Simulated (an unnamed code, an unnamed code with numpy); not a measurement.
# SnTe: the band gap under zero-point and thermal motion, part 3 of 4

Wanted: the zero-point renormalisation and temperature dependence of the gap of SnTe. The cell was relaxed beforehand at this level; its volume lies 0.6 % under that of the starting entry.

unnamed code; DFT PBEsol, scalar-relativistic, plane waves, PAW.

So far, gap on the ground-state mesh (eV): step 2 (tight relaxation) 0.160.

The database entry behind the starting cell differs from later determinations by our own check (about 0.3 % short), so it need not match the best structure at ambient conditions.

In doubt: the program warns that the response may not be converged on this k-mesh (step 8), which bears on dielectric and field responses.

## (6) Displaced supercell, sign -1

The mirror configuration, which cancels the odd orders.

Contents of input.yaml:

```yaml
crystal:
  lattice:
    - [0.0, 6.2880486654, 6.2880486654]
    - [6.2880486654, 0.0, 6.2880486654]
    - [6.2880486654, 6.2880486654, 0.0]
  atoms:
    - { symbol: Sn, position: [0.0065235658, 0.0024724032, -0.0032133035] }
    - { symbol: Sn, position: [0.4875920273, 0.0095013392, 0.0060515107] }
    - { symbol: Sn, position: [0.0016135762, 0.5030638324, -0.00621307] }
    - { symbol: Sn, position: [0.4931813209, 0.5058441537, 0.0087668206] }
    - { symbol: Sn, position: [-0.0098273657, 0.006433559, 0.4912491243] }
    - { symbol: Sn, position: [0.494765876, 0.0026942276, 0.4974780873] }
    - { symbol: Sn, position: [-0.0120131401, 0.5035067061, 0.5051929593] }
    - { symbol: Sn, position: [0.5108950045, 0.5037858033, 0.4885868793] }
    - { symbol: Te, position: [0.2510163648, 0.2425763055, 0.2536189675] }
    - { symbol: Te, position: [0.7497156967, 0.2481211598, 0.2480839569] }
    - { symbol: Te, position: [0.2493979876, 0.7471778367, 0.2611700381] }
    - { symbol: Te, position: [0.7519209729, 0.7431192522, 0.2442932734] }
    - { symbol: Te, position: [0.25540848, 0.2567730518, 0.7419676708] }
    - { symbol: Te, position: [0.7507003815, 0.2462460459, 0.7560181949] }
    - { symbol: Te, position: [0.2551259739, 0.7448737276, 0.7537051575] }
    - { symbol: Te, position: [0.762083414, 0.7364094601, 0.7524006466] }
kpoints:
  mp_grid: { grid: [3, 3, 3] }
hamiltonian:
  xc: pbesol
scf:
  occupations: { method: gaussian, width: 0.01 }
  n_extra_bands: 8
output:
  stress: true
  eigenvalues: true
  eigenstates:
    kpoints:
      - [0.0, 0.0, 0.0]
      - [0.0, 0.151057389, 0.076275184]
      - [0.151057389, 0.0, 0.076275184]
      - [0.0, 0.076275184, 0.151057389]
```

Command:

```sh
dft run input.yaml --threads 16 --pin off --max-ram 61440MiB --backend cuda --events-out ev --progress --plain --runs-dir out
```

Numbers of over 12 decimals in the logs are rounded to 6 here.

The log of the run:

```text
[...]
GPU FFT provider: cuFFT
GPU libraries: cuBLAS 13.8.1, cuFFT 12.4.0, cuSOLVER 12.3.2
[...]
Crystal: 16 atoms, lattice volume = 497.253 Å³
Basis set: ecut = 420 eV, 9721 PW (Γ)
Bands: 128, of which v1, the nominal top of the filled ones, is band 120 counted from 1 (119 counted from 0)
Symmetry: 1 space group operations
[...]
k-point 0: bands = [... 116 lower, 9.4686, 9.4825, 9.5563, 9.5862, 9.6637, 9.6882, 9.7717, 9.8076, ... 4 higher]
  k-point 1: bands = [... 116 lower, 7.9139, 7.9413, 8.2374, 9.0086, 10.5617, 10.5758, 10.5971, 11.1259, ... 4 higher]
  k-point 2: bands = [... 116 lower, 7.9155, 7.9400, 8.2339, 8.9965, 10.5555, 10.5795, 10.5990, 11.1009, ... 4 higher]
  k-point 13: bands = [... 116 lower, 8.1528, 8.7195, 8.7511, 9.2467, 10.2612, 10.2899, 10.3447, 10.5293, ... 4 higher]
[key lines of the parts left out:]
SCF converged after 7 iterations
Free energy (F): -102814.715436 eV
Fermi energy:    9.624964 eV
P = ⅓ Tr σ = 0.1630 GPa (1.630 kbar)
```

Elapsed: 1.9 s, on 1 × NVIDIA GB200 with 16 threads of Arm Neoverse V2, shared host; peak memory 1.4 GiB.

This step gave:

```
free energy     : -102814.7154 eV
pressure        : 0.1630 GPa
energy per atom : -6425.9197 eV
```

The run ends at a pressure of 0.16 GPa.

## (7) The gap's renormalisation, supercell 2×2×2, supercell k mesh 3×3×3

Each thermal configuration displaces all atoms of the supercell along all modes at once, with r.m.s. amplitudes and random signs, and is paired with its mirror image. A pair's edges are averaged and taken against the cell at rest. The pairs give the spread. Only the first pair of displaced runs is shown.

This step: DFT PBEsol, scalar-relativistic, plane waves, PAW (unnamed code with numpy post-processing).

This step gave:

- gap at rest: 0.1458 eV
- modes left out: 0
- atoms: 16
- zero point renormalisation: 69 meV

Fixed cell; edges from the mean electrostatic potential; means over the degenerate sets; no Froehlich term for waves longer than the supercell; rows above 0 K are left out, by a rule for cells under 30 atoms; there the displaced cells held far more energy than harmonic ones would, so the sampling broke down. Renormalisation, by row:

| T (K) | pairs of lines | gap shift (meV) | standard error (meV) | valence edge (meV) | conduction edge (meV) | potential energy (meV/atom) | harmonic value (meV/atom) | pressure change (GPa) |
| --- | --- | --- | --- | --- | --- | --- | --- | --- |
| 0 | 6 | 69 | 3.6 | -50 | 18.9 | 6.31 | 6.67 | 0.24 |

## (8) Phonons, k-mesh 12×12×12, q mesh 3×3×3

This step: DFT PBEsol, scalar-relativistic, plane waves, PAW (unnamed code).

System of this step: SnTe. The structure is cubic, space group Fm-3m (No. 225). The conventional cell has a = 6.288 Å, b = 6.288 Å, c = 6.288 Å, α = 90.00°, β = 90.00°, γ = 90.00°. Nearest to Sn lie 6 Te at 3.14 Å. Te has 6 Sn at 3.14 Å nearest. Farther neighbours and most contacts between anions are not listed.

Contents of input.yaml:

```yaml
crystal:
  lattice:
    - [0.0, 3.1440243327, 3.1440243327]
    - [3.1440243327, 0.0, 3.1440243327]
    - [3.1440243327, 3.1440243327, 0.0]
  atoms:
    - { symbol: Sn, position: [0.0, 0.0, 0.0] }
    - { symbol: Te, position: [0.5, 0.5, 0.5] }
kpoints:
  mp_grid: { grid: [12, 12, 12] }
hamiltonian:
  xc: pbesol
scf:
  occupations: { method: fixed }
output:
  eigenvalues: true
phonons:
  method: dfpt
  qmesh: [3, 3, 3]
  temperatures: { t_max: 1000, t_step: 50 }
  qpath:
    path:
      - [[0.0, 0.0, 0.0], [0.5, 0.0, 0.5], [0.5, 0.25, 0.75], [0.375, 0.375, 0.75], [0.0, 0.0, 0.0], [0.5, 0.5, 0.5], [0.625, 0.25, 0.625], [0.5, 0.25, 0.75], [0.5, 0.5, 0.5], [0.375, 0.375, 0.75]]
      - [[0.625, 0.25, 0.625], [0.5, 0.0, 0.5]]
    npoints: 10
```

The log of the run:

```text
[...]
Crystal: 2 atoms, lattice volume = 62.157 Å³
Basis set: ecut = 420 eV, 1243 PW (Γ), exchange–correlation on 60×60×60 points (8 copies of the dense FFT grid, shifted against one another)
Bands: 19, of which v1, the nominal top of the filled ones, is band 15 counted from 1 (14 counted from 0)
Symmetry: 48 space group operations
k-points: 72 of 1728
[...]
100.70      1            25.6804
--- Phonons (arbitrary-q DFPT): 4 irreducible q on the 3×3×3 mesh ---
[...]
interpolated dispersion: 103 rows × 6 modes
[...]
zero-point energy: 0.029198 eV/cell   skipped modes (ω ≤ 0): 24, of them read as no rigid motion or as one in doubt: 21 (6.019e-2 modes/cell left out, lowest -20.35 cm⁻¹)   left out of the sums: 1.01e-2 of the cell's modes: C_V's classical limit lies that fraction below 3 k_B per atom; for a crystal, a wire or a layer, F and S can be off by more, and a phonons.interpolated_qmesh denser along its periods is the remedy for the sampling
[key lines of the parts left out:]
SCF converged after 9 iterations
```

It took 27 s on 1 × NVIDIA GB200 with 16 threads; peak memory 2.6 GiB; 2.4 min of CPU time.

## (9) The crystal at rest, 54 atoms

System of this step: SnTe. The cell holds 54 atoms: 27 Sn and 27 Te. Its edges and angles: a = 13.339 Å, b = 13.339 Å, c = 13.339 Å, α = 60.0°, β = 60.0°, γ = 60.0°. It derives from SnTe, repeated 3×3×3.

Contents of input.yaml:

```yaml
crystal:
  lattice:
    - [0.0, 9.4320729981, 9.4320729981]
    - [9.4320729981, 0.0, 9.4320729981]
    - [9.4320729981, 9.4320729981, 0.0]
  atoms:
    - { symbol: Sn, position: [0.0, 0.0, 0.0] }
    - { symbol: Sn, position: [0.3333333333, 0.0, 0.0] }
    - { symbol: Sn, position: [0.6666666667, 0.0, 0.0] }
    - { symbol: Sn, position: [0.0, 0.3333333333, 0.0] }
    - { symbol: Sn, position: [0.3333333333, 0.3333333333, 0.0] }
    - { symbol: Sn, position: [0.6666666667, 0.3333333333, 0.0] }
    - { symbol: Sn, position: [0.0, 0.6666666667, 0.0] }
    - { symbol: Sn, position: [0.3333333333, 0.6666666667, 0.0] }
    - { symbol: Sn, position: [0.6666666667, 0.6666666667, 0.0] }
    - { symbol: Sn, position: [0.0, 0.0, 0.3333333333] }
    - { symbol: Sn, position: [0.3333333333, 0.0, 0.3333333333] }
    - { symbol: Sn, position: [0.6666666667, 0.0, 0.3333333333] }
    - { symbol: Sn, position: [0.0, 0.3333333333, 0.3333333333] }
    - { symbol: Sn, position: [0.3333333333, 0.3333333333, 0.3333333333] }
    - { symbol: Sn, position: [0.6666666667, 0.3333333333, 0.3333333333] }
    - { symbol: Sn, position: [0.0, 0.6666666667, 0.3333333333] }
    - { symbol: Sn, position: [0.3333333333, 0.6666666667, 0.3333333333] }
    - { symbol: Sn, position: [0.6666666667, 0.6666666667, 0.3333333333] }
    - { symbol: Sn, position: [0.0, 0.0, 0.6666666667] }
    - { symbol: Sn, position: [0.3333333333, 0.0, 0.6666666667] }
    - { symbol: Sn, position: [0.6666666667, 0.0, 0.6666666667] }
    - { symbol: Sn, position: [0.0, 0.3333333333, 0.6666666667] }
    - { symbol: Sn, position: [0.3333333333, 0.3333333333, 0.6666666667] }
    - { symbol: Sn, position: [0.6666666667, 0.3333333333, 0.6666666667] }
    - { symbol: Sn, position: [0.0, 0.6666666667, 0.6666666667] }
    - { symbol: Sn, position: [0.3333333333, 0.6666666667, 0.6666666667] }
    - { symbol: Sn, position: [0.6666666667, 0.6666666667, 0.6666666667] }
    - { symbol: Te, position: [0.1666666667, 0.1666666667, 0.1666666667] }
    - { symbol: Te, position: [0.5, 0.1666666667, 0.1666666667] }
    - { symbol: Te, position: [0.8333333333, 0.1666666667, 0.1666666667] }
    - { symbol: Te, position: [0.1666666667, 0.5, 0.1666666667] }
    - { symbol: Te, position: [0.5, 0.5, 0.1666666667] }
    - { symbol: Te, position: [0.8333333333, 0.5, 0.1666666667] }
    - { symbol: Te, position: [0.1666666667, 0.8333333333, 0.1666666667] }
    - { symbol: Te, position: [0.5, 0.8333333333, 0.1666666667] }
    - { symbol: Te, position: [0.8333333333, 0.8333333333, 0.1666666667] }
    - { symbol: Te, position: [0.1666666667, 0.1666666667, 0.5] }
    - { symbol: Te, position: [0.5, 0.1666666667, 0.5] }
    - { symbol: Te, position: [0.8333333333, 0.1666666667, 0.5] }
    - { symbol: Te, position: [0.1666666667, 0.5, 0.5] }
    - { symbol: Te, position: [0.5, 0.5, 0.5] }
    - { symbol: Te, position: [0.8333333333, 0.5, 0.5] }
    - { symbol: Te, position: [0.1666666667, 0.8333333333, 0.5] }
    - { symbol: Te, position: [0.5, 0.8333333333, 0.5] }
    - { symbol: Te, position: [0.8333333333, 0.8333333333, 0.5] }
    - { symbol: Te, position: [0.1666666667, 0.1666666667, 0.8333333333] }
    - { symbol: Te, position: [0.5, 0.1666666667, 0.8333333333] }
    - { symbol: Te, position: [0.8333333333, 0.1666666667, 0.8333333333] }
    - { symbol: Te, position: [0.1666666667, 0.5, 0.8333333333] }
    - { symbol: Te, position: [0.5, 0.5, 0.8333333333] }
    - { symbol: Te, position: [0.8333333333, 0.5, 0.8333333333] }
    - { symbol: Te, position: [0.1666666667, 0.8333333333, 0.8333333333] }
    - { symbol: Te, position: [0.5, 0.8333333333, 0.8333333333] }
    - { symbol: Te, position: [0.8333333333, 0.8333333333, 0.8333333333] }
kpoints:
  mp_grid: { grid: [2, 2, 2] }
hamiltonian:
  xc: pbesol
scf:
  occupations: { method: gaussian, width: 0.01 }
  n_extra_bands: 13
output:
  stress: true
  eigenvalues: true
  eigenstates:
    kpoints:
      - [0.0, 0.5, 0.0]
      - [0.5, 0.0, 0.0]
      - [0.0, 0.0, 0.5]
      - [0.0, 0.726586084, 0.114412776]
      - [0.726586084, 0.0, 0.114412776]
      - [0.0, 0.114412776, 0.726586084]
```

The log of the run:

```text
[...]
Crystal: 54 atoms, lattice volume = 1678.230 Å³
Basis set: ecut = 420 eV, 32743 PW (Γ)
Bands: 418, of which v1, the nominal top of the filled ones, is band 405 counted from 1 (404 counted from 0)
Symmetry: 1296 space group operations
[...]
k-points: 3 of 8
[...]
SCF iter   1: F=—  HF=-347000.044377 eV  |F-HF|=—  |Δ(HF+E_count)|=         —  Δρ=2.30e-3  dr2=8.29e-2  ethr=1.77e-3  ⟨swp⟩=6.3  Hψ=5229  notcnv=0
[...]
SCF iter   8: F=-346999.982112 eV  HF=-346999.982112 eV  |F-HF|=9.31e-10  |Δ(HF+E_count)|=   1.55e-7  Δρ=4.29e-7  dr2=2.73e-9  ethr=1.23e-11  ⟨swp⟩=7.3  Hψ=5482  notcnv=0
SCF 1 converged in 8 iterations: F = -346999.982112 eV  dr2 = 2.73e-9
[...]
SCF converged after 8 iterations
Free energy (F): -346999.982112 eV
[...]
Internal energy: -346999.982112 eV  (E = F + TS)
E sigma→0 (E₀):  -346999.982112 eV
Fermi energy:    9.650981 eV
[...]
```

The job ended after 3.5 s (1 × NVIDIA GB200 with 16 threads; peak memory 1.6 GiB; 8.8 s of CPU time).

This step gave:

```yaml
free_energy: -346999.9821 eV
pressure: -0.06341 GPa
energy_per_atom: -6425.9256 eV
```

From the run's Fermi level; bands 1 to 405 are filled. Levels at the listed points:

| k1 | k2 | k3 | band 403 (eV) | band 404 (eV) | band 405 (eV) | band 406 (eV) | band 407 (eV) | band 408 (eV) |
| --- | --- | --- | --- | --- | --- | --- | --- | --- |
| 0 | 0.5 | 0 | -0.9152 | -0.9152 | -0.0801 | 0.0801 | 0.3173 | 0.3173 |
| 0.5 | 0 | 0 | -0.9152 | -0.9152 | -0.0801 | 0.0801 | 0.3173 | 0.3173 |
| 0 | 0 | 0.5 | -0.9152 | -0.9152 | -0.0801 | 0.0801 | 0.3173 | 0.3173 |
| 0 | 0.7266 | 0.1144 | -0.605 | -0.4837 | -0.2657 | 0.0657 | 0.2661 | 0.3543 |
| 0.7266 | 0 | 0.1144 | -0.605 | -0.4837 | -0.2657 | 0.0657 | 0.2661 | 0.3543 |
| 0 | 0.1144 | 0.7266 | -0.605 | -0.4837 | -0.2657 | 0.0657 | 0.2661 | 0.3543 |

The run ends at a pressure of -0.06 GPa.

## (10) The gap's renormalisation, supercell 3×3×3, supercell k mesh 2×2×2

This step: DFT PBEsol, scalar-relativistic, plane waves, PAW (unnamed code with numpy post-processing).

Numbers from this step:

```
atoms                      : 54
zero point renormalisation : 10.4 meV
```

Fixed cell; edges from the mean electrostatic potential; means over the degenerate sets; no Froehlich term for waves longer than the supercell. Renormalisation, by row:

| T (K) | pairs of lines | gap shift (meV) | standard error (meV) | valence edge (meV) | conduction edge (meV) | potential energy (meV/atom) | harmonic value (meV/atom) | pressure change (GPa) |
| --- | --- | --- | --- | --- | --- | --- | --- | --- |
| 0 | 4 | 10.4 | 1.1 | -5.3 | 5 | 7.19 | 7.27 | 0.17 |
| 300 | 4 | 102.5 | 9.4 | -66.5 | 36 | 41.26 | 38.57 | 0.96 |
| 600 | 4 | 153 | 13.5 | -113 | 39.9 | 89.9 | 76.37 | 1.88 |

## (11) Another volume, V/V0 0.985

A slightly different volume, for the modes' and the gap's change with it.

This step: DFT PBEsol, scalar-relativistic, plane waves, PAW (unnamed code).

System of this step: SnTe. It takes space group Fm-3m (No. 225, cubic). Conventional cell: a = 6.256 Å, b = 6.256 Å, c = 6.256 Å, α = 90.00°, β = 90.00°, γ = 90.00°. Sn has 6 Te at 3.13 Å nearest. Te has 6 Sn at 3.13 Å nearest. Farther neighbours and most contacts between anions are not listed.

Contents of input.yaml:

```yaml
crystal:
  lattice:
    - [0.0, 3.1282249488, 3.1282249488]
    - [3.1282249488, 0.0, 3.1282249488]
    - [3.1282249488, 3.1282249488, 0.0]
  atoms:
    - { symbol: Sn, position: [0.0, 0.0, 0.0] }
    - { symbol: Te, position: [0.5, 0.5, 0.5] }
kpoints:
  mp_grid: { grid: [12, 12, 12] }
hamiltonian:
  xc: pbesol
scf:
  occupations: { method: fixed }
output:
  forces: true
  stress: true
  eigenvalues: true
```

The log of the run:

```text
[...]
GPU FFT provider: cuFFT
GPU libraries: cuBLAS 13.8.1, cuFFT 12.4.0, cuSOLVER 12.3.2
[...]
Crystal: 2 atoms, lattice volume = 61.224 Å³
Basis set: ecut = 420 eV, 1243 PW (Γ), exchange–correlation on 60×60×60 points (8 copies of the dense FFT grid, shifted against one another)
Bands: 19, of which v1, the nominal top of the filled ones, is band 15 counted from 1 (14 counted from 0)
Symmetry: 48 space group operations
[...]
k-points: 72 of 1728
[...]
GPU buffer pool allocated for 27000 grid points (all kernels)
[...]
SCF iter   1: F=—  HF=-12851.849344 eV  |F-HF|=—  |Δ(HF+E_count)|=         —  Δρ=2.18e-3  dr2=2.16e-3  ethr=1.77e-3  ⟨swp⟩=4.6  Hψ=5876  notcnv=0  defer=126
[...]
SCF iter   6: F=-12851.847152 eV  HF=-12851.847152 eV  |F-HF|=2.62e-9  |Δ(HF+E_count)|=   6.06e-8  Δρ=8.14e-6  dr2=2.57e-8  ethr=3.33e-10  ⟨swp⟩=8.4  Hψ=8486  notcnv=0
SCF 1 converged in 6 iterations: F = -12851.847152 eV  dr2 = 2.57e-8
[...]
SCF converged after 6 iterations
Free energy (F): -12851.847152 eV
[...]
Internal energy: -12851.847152 eV  (E = F + TS)
E sigma→0 (E₀):  -12851.847152 eV
Fermi energy:    9.800205 eV
[...]
--- Stress (GPa, compression-positive) ---
        0.745965       0.000000       0.000000
        0.000000       0.745965       0.000000
        0.000000       0.000000       0.745965
  P = ⅓ Tr σ = 0.7460 GPa (7.460 kbar)
--- Band table (eV; the first three rows and the last of 72) ---
  k-point 0: bands = [... 11 lower, 5.2328, 7.6726, 7.6726, 7.6726, 13.2431, 13.2431, 13.2431, 14.5655]
  k-point 1: bands = [... 11 lower, 4.8517, 7.6821, 7.6821, 7.9532, 12.8878, 12.8878, 12.9018, 14.4944]
  k-point 2: bands = [... 11 lower, 4.0388, 7.7148, 7.7148, 8.4681, 12.1642, 12.1642, 12.2074, 14.5273]
  k-point 71: bands = [... 11 lower, 2.4043, 4.8835, 4.8835, 9.0506, 10.6900, 14.4452, 14.4452, 16.0051]
```

It took 1.6 s on 1 × NVIDIA GB200 with 16 threads; peak memory 1.1 GiB.

This step gave:

```
free energy                         : -12851.8472 eV
pressure                            : 0.7460 GPa
energy per atom                     : -6425.9236 eV
volume per atom                     : 30.61 Å³
gap on the ground-state mesh        : 0.2059 eV
direct gap on the ground-state mesh : 0.2059 eV
```

The run ends at a pressure of 0.75 GPa.

## (12) Band edges at this volume, V/V0 0.985

input.yaml, the sections that differ from step 11:

```yaml
scf:
  occupations: { method: gaussian, width: 0.01 }
  n_extra_bands: 8
output:
  eigenvalues: true
  eigenstates: { kpoints: [[0.0, 0.5, 0.0], [0.0, -0.424471305, 0.038137592]] }
checkpoint:
  read: start.run
  write: ck
  compress: false
  write_wavefunctions: false
  write_every: 100000
# crystal, kpoints, hamiltonian: as in step 11
```

The log of the run:

```text
Warning: checkpoint.read: basis.xc_grid differs: saved 2, current 1 (points along each axis for each point of the dense box; where the key is left out runs that use forces, runs that use the stress, dielectric runs by a finite field, finite-displacement phonons, runs of phonons.displacement_patterns under a GGA or a meta-GGA, phonons by method: dfpt, dielectric runs by the response, runs on support functions, runs on [...]
[...]
GPU FFT provider: cuFFT
GPU libraries: cuBLAS 13.8.1, cuFFT 12.4.0, cuSOLVER 12.3.2
[...]
Crystal: 2 atoms, lattice volume = 61.224 Å³
Basis set: ecut = 420 eV, 1243 PW (Γ)
Bands: 23, of which v1, the nominal top of the filled ones, is band 15 counted from 1 (14 counted from 0)
Symmetry: 48 space group operations
[...]
k-points: 72 of 1728
[...]
GPU buffer pool allocated for 27000 grid points (all kernels)
[...]
SCF iter   6: F=-12851.847156 eV  HF=-12851.847156 eV  |F-HF|=3.64e-12  |Δ(HF+E_count)|=  3.64e-12  Δρ=2.30e-9  dr2=1.05e-15  ethr=1.00e-12  ⟨swp⟩=1.0  Hψ=3600  notcnv=0
SCF 1 converged in 6 iterations: F = -12851.847156 eV  dr2 = 1.05e-15
[...]
SCF converged after 6 iterations
Free energy (F): -12851.847156 eV
[...]
Internal energy: -12851.847156 eV  (E = F + TS)
E sigma→0 (E₀):  -12851.847156 eV
Fermi energy:    9.903099 eV
[...]
--- Band table (eV; the first three rows and the last of 72) ---
  k-point 0: bands = [... 11 lower, 5.2327, 7.6725, 7.6725, 7.6725, 13.2431, 13.2431, 13.2431, 14.5655, ... 4 higher]
  k-point 1: bands = [... 11 lower, 4.8516, 7.6821, 7.6821, 7.9532, 12.8878, 12.8878, 12.9018, 14.4943, ... 4 higher]
  k-point 2: bands = [... 11 lower, 4.0388, 7.7148, 7.7148, 8.4681, 12.1642, 12.1642, 12.2074, 14.5272, ... 4 higher]
  k-point 71: bands = [... 11 lower, 2.4042, 4.8834, 4.8834, 9.0505, 10.6900, 14.4451, 14.4451, 16.0050, ... 4 higher]
```

Elapsed: 1.4 s, on 1 × NVIDIA GB200 with 16 threads; peak memory 1 GiB; 2.5 s of CPU time.

From the run's Fermi level; bands 1 to 15 are filled. Levels at the listed points:

| k1 | k2 | k3 | band 13 (eV) | band 14 (eV) | band 15 (eV) | band 16 (eV) | band 17 (eV) | band 18 (eV) |
| --- | --- | --- | --- | --- | --- | --- | --- | --- |
| 0 | 0.5 | 0 | -1.889 | -1.889 | -0.1029 | 0.1029 | 0.2806 | 0.2806 |
| 0 | -0.4245 | 0.0381 | -2.159 | -1.868 | -0.2634 | 0.0411 | 0.3184 | 0.9536 |

[end of part 3 of 4]

[Launcher and loader lines and one remark on files are left out of these logs.]

[Logs are printed without paths, hosts, clocks, repeated set-up lines and the standing remarks that a program may print on its own settings, such as how far it seeks lower states.]

[Hosts, paths, dates, database ids (printed as entryN), source tags and the programs' standing remarks are cut or masked in the printed files.]
